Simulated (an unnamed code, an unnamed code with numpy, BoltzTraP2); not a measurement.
# Band extrema and thermoelectric coefficients of CsH, part 3 of 4

How do electrons and holes move in CsH? Find the band edges, their curvature and the transport coefficients against doping.

unnamed code; DFT LDA, scalar-relativistic, plane waves, PAW.

So far, gap on the ground-state mesh (eV): step 2 (a first look on a coarse mesh) 2.30; step 3 (relaxing the structure) 2.42; step 6 (bands over the whole zone) 2.42; step 7 (curvature at the band edges) 2.42.

## 8. Boltzmann transport at constant relaxation time

The bands are interpolated by star functions and summed on a fine mesh. With rigid bands and one relaxation time τ, the Seebeck coefficient is free of τ and the conductivities scale with it.

This step: DFT LDA, scalar-relativistic, plane waves, PAW (unnamed code with numpy post-processing).

This step gave:

* hole density-of-states mass at 300 K: 0.946 m_e, all valleys
* electron density-of-states mass at 300 K: 1.07 m_e, all valleys; rough where light
* gap used: 2.420 eV

Rigid bands, constant relaxation time; rows that the mesh does not resolve are left out; x, y and z agree. Transport, by row, the first 40 of 48 rows:

```
T (K)  doping (cm^-3, + holes)  mu - E_VBM (eV)  S x (uV/K)  sigma/tau x (1/(Ω m s))  kappa_e/tau x (W/(m K s))  S² sigma/tau x (W/(m K² s))  R_H, B along z (cm³/C)  Lorenz number (1e-8 V²/K²)  conductivity mass (m_e)  minority/majority carriers  mean S with tau ~ 1/DOS (uV/K)
  300                 -1.00e21            2.717       -42.2                  5.30e19                    3.87e14                      9.41e10                -0.00677                        2.44                    0.532                    5.30e-48                             -19
  300                 -3.00e20            2.554       -78.4                  1.58e19                    1.06e14                      9.70e10                 -0.0237                        2.24                    0.536                    9.60e-45                           -54.5
  300                 -1.00e20            2.479      -142.6                  5.27e18                    3.23e13                      1.07e11                 -0.0717                        2.04                    0.535                    5.30e-43                          -106.9
  300                 -3.00e19             2.43      -231.2                  1.59e18                    9.33e12                      8.48e10                  -0.242                        1.96                    0.532                    1.20e-41                          -183.4
  300                 -1.00e19            2.396      -319.8                  5.32e17                    3.09e12                      5.44e10                  -0.727                        1.94                     0.53                    1.30e-40                          -265.9
  300                 -3.00e18            2.363      -421.2                  1.60e17                    9.26e11                      2.84e10                   -2.43                        1.93                    0.528                    1.60e-39                          -364.7
  300                 -1.00e18            2.334      -515.1                  5.34e16                    3.09e11                      1.42e10                   -7.28                        1.93                    0.528                    1.40e-38                          -457.9
  300                 -1.00e17            2.274      -713.2                  5.34e15                    3.09e10                       2.72e9                   -72.8                        1.93                    0.527                    1.40e-36                          -655.6
  300                  1.00e17           0.1407       726.2                  5.22e15                    3.00e10                       2.75e9                    62.9                        1.92                     0.54                    1.40e-36                           629.8
  300                  1.00e18           0.0809       528.2                  5.21e16                    3.00e11                      1.45e10                    6.29                        1.92                    0.541                    1.40e-38                           432.7
  300                  3.00e18           0.0521       434.3                  1.56e17                    8.97e11                      2.94e10                     2.1                        1.92                    0.542                    1.60e-39                           340.9
  300                  1.00e19           0.0194       333.2                  5.16e17                    2.97e12                      5.72e10                   0.627                        1.92                    0.547                    1.30e-40                           246.2
  300                  3.00e19          -0.0131       244.7                  1.52e18                    8.81e12                      9.10e10                   0.208                        1.93                    0.557                    1.30e-41                           170.9
  300                  1.00e20          -0.0578       156.5                  4.86e18                    2.92e13                      1.19e11                  0.0618                           2                     0.58                    6.70e-43                           103.1
  300                  3.00e20          -0.1195        91.5                  1.36e19                    8.77e13                      1.13e11                  0.0204                        2.16                    0.624                    2.10e-44                            52.9
  300                  1.00e21          -0.2374          46                  3.84e19                    2.68e14                      8.11e10                 0.00602                        2.33                    0.734                    6.50e-47                              17
  600                 -1.00e21            2.707         -81                  5.31e19                    7.46e14                      3.49e11                -0.00672                        2.34                     0.53                    1.80e-24                           -43.8
  600                 -3.00e20            2.538        -142                  1.58e19                    2.04e14                      3.18e11                 -0.0234                        2.15                    0.535                    1.50e-22                            -102
  600                 -1.00e20            2.446      -221.4                  5.27e18                    6.36e13                      2.58e11                 -0.0709                        2.01                    0.535                    2.80e-21                          -176.1
  600                 -3.00e19             2.37      -319.2                  1.58e18                    1.86e13                      1.61e11                  -0.238                        1.95                    0.534                    3.90e-20                            -270
  600                 -1.00e19             2.31      -412.1                  5.28e17                    6.14e12                      8.96e10                  -0.714                        1.94                    0.534                    3.80e-19                          -361.2
  600                 -3.00e18            2.246      -515.2                  1.58e17                    1.84e12                      4.20e10                   -2.38                        1.93                    0.534                    4.30e-18                          -463.7
  600                 -1.00e18            2.189      -609.6                  5.28e16                    6.12e11                      1.96e10                   -7.14                        1.93                    0.534                    3.90e-17                            -558
  600                 -1.00e17             2.07        -808                  5.28e15                    6.11e10                       3.45e9                   -71.4                        1.93                    0.534                    3.90e-15                          -756.3
  600                  1.00e17           0.3548       827.6                  4.56e15                    4.97e10                       3.12e9                    62.4                        1.82                    0.618                    3.90e-15                           753.4
  600                  1.00e18           0.2357       629.3                  4.56e16                    4.97e11                      1.81e10                    6.24                        1.82                    0.618                    3.90e-17                           555.2
  600                  3.00e18           0.1786       534.8                  1.37e17                    1.49e12                      3.91e10                    2.08                        1.82                    0.619                    4.40e-18                             461
  600                  1.00e19           0.1155       431.7                  4.54e17                    4.97e12                      8.47e10                   0.624                        1.82                     0.62                    3.90e-19                           358.9
  600                  3.00e19           0.0561       338.8                  1.35e18                    1.49e13                      1.55e11                   0.208                        1.83                    0.624                    4.10e-20                           268.5
  600                  1.00e20          -0.0149       240.7                  4.42e18                    4.95e13                      2.56e11                  0.0621                        1.87                    0.638                    3.10e-21                           176.4
  600                  3.00e20          -0.0947       159.6                  1.26e19                    1.48e14                      3.20e11                  0.0205                        1.96                    0.672                    2.20e-22                             103
  600                  1.00e21          -0.2226        89.9                  3.65e19                    4.69e14                      2.95e11                 0.00605                        2.14                    0.772                    5.60e-24                            39.5
  900                 -1.00e21             2.69      -115.8                  5.31e19                    1.08e15                      7.12e11                -0.00666                        2.26                    0.531                    1.80e-16                           -68.4
  900                 -3.00e20            2.509      -190.9                  1.58e19                    3.05e14                      5.77e11                  -0.023                        2.14                    0.534                    6.40e-15                          -139.9
  900                 -1.00e20            2.395      -275.8                  5.28e18                    9.79e13                      4.01e11                 -0.0697                        2.06                    0.534                    8.30e-14                          -222.4
  900                 -3.00e19            2.291      -375.9                  1.58e18                    2.89e13                      2.24e11                  -0.233                        2.03                    0.534                    1.10e-12                          -321.1
  900                 -1.00e19            2.203      -469.5                  5.28e17                    9.59e12                      1.16e11                  -0.701                        2.02                    0.534                    9.90e-12                          -414.2
  900                 -3.00e18            2.108      -572.9                  1.58e17                    2.87e12                      5.20e10                   -2.34                        2.02                    0.534                    1.10e-10                          -517.3
  900                 -1.00e18            2.023      -667.4                  5.28e16                    9.57e11                      2.35e10                   -7.01                        2.02                    0.534                     1.00e-9                          -611.8
  900                 -1.00e17            1.844      -865.8                  5.28e15                    9.57e10                       3.96e9                   -70.1                        2.01                    0.534                     1.00e-7                          -810.2
```

Mean of the diagonal. Table of Seebeck coefficient by p-type doping:

```
p-type doping (cm^-3)  300 K (μV/K)  600 K (μV/K)  900 K (μV/K)
               1.0e17           726           828           888
               1.0e18           528           629           689
               3.0e18           434           535           595
               1.0e19           333           432           491
               3.0e19           245           339           398
               1.0e20           156           241           297
               3.0e20          91.5           160           210
               1.0e21            46          89.9           130
```

The density of states has structure finer than the step of the table below, so its rows give means over 0.25 eV, whole bins alone (the curve runs from -1.5 to 3.9 eV). Peaks (eV: height): -0.720: 5.06, 3.680: 2.71.

Table of density of states by energy, zero at the valence-band maximum; means over each step:

energy (eV), density of states (states/eV/cell) and a bar:
```
    -1.25       0.83 #######
    -1.00       1.58 #############
    -0.75       3.56 ##############################
    -0.50       1.07 #########
    -0.25       0.40 ###
     0.00       0.06 
     0.25       0.00 
     0.50       0.00 
     0.75       0.00 
     1.00       0.00 
     1.25       0.00 
     1.50       0.00 
     1.75       0.00 
     2.00       0.00 
     2.25       0.00 
     2.50       0.11 #
     2.75       0.29 ##
     3.00       0.49 ####
     3.25       0.82 #######
     3.50       1.50 #############
     3.75       2.21 ###################
```

Settings: bands on 18×18×18 points, 1452 star functions (5 a point), sums on 105×105×105; no shift of the gap.

Measured cost of this study's runs, whether or not they are used above (CsH, 2 atoms), all on 2 threads of Arm Neoverse V1, shared host:

| program | run | level | k-mesh | cutoff | dense mesh | runs | wall time |
| --- | --- | --- | --- | --- | --- | --- | --- |
| unnamed code | SCF | LDA | 6×6×6 | 420 eV | – | 2 | 0.64 to 3.5 s each |
| unnamed code | cell relaxation | LDA | 8×8×8 | 420 eV | – | 3 | 1.8 to 4.6 s each |
| unnamed code | SCF, dense-mesh levels and bands, from a saved state | LDA | 8×8×8 | 420 eV | 18×18×18 | 1 | 3.9 s |
| unnamed code | SCF and states at listed k-points, from a saved state | LDA | 8×8×8 | 420 eV | – | 1 | 4.2 s |
| BoltzTraP2 | BoltzTraP2 interpolation and integration | LDA | – | – | 18×18×18 | 1 | 7.5 s |
| unnamed code | SCF and states at listed k-points | LDA | 6×6×6 | 420 eV | – | 6 | 0.91 to 1.4 s each |
| unnamed code | SCF (altered settings) | LDA | 6×6×6 | 420 eV | – | 1 | 3.3 s |
| unnamed code | DFPT phonons | LDA | 8×8×8 | 420 eV | – | 1 | 12 s |
| unnamed code | SCF | r2SCAN | 8×8×8 | 500 eV | – | 1 | 2.4 s |
| unnamed code | SCF, dense-mesh levels and bands, from a saved state | r2SCAN | 8×8×8 | 500 eV | 16×16×16 | 1 | 6.7 s |
| unnamed code | SCF and states at listed k-points, from a saved state | r2SCAN | 8×8×8 | 500 eV | – | 1 | 8.4 s |
| BoltzTraP2 | BoltzTraP2 interpolation and integration | r2SCAN | – | – | 16×16×16 | 1 | 4.9 s |

(Continued in part 4 of 4.)

[Launcher and loader lines and one remark on files are left out of these logs.]

[Logs are printed without paths, hosts, clocks, repeated set-up lines and the standing remarks that a program may print on its own settings, such as how far it seeks lower states.]

[Hosts, paths, dates, database ids (printed as entryN), source tags and the programs' standing remarks are cut or masked in the printed files.]
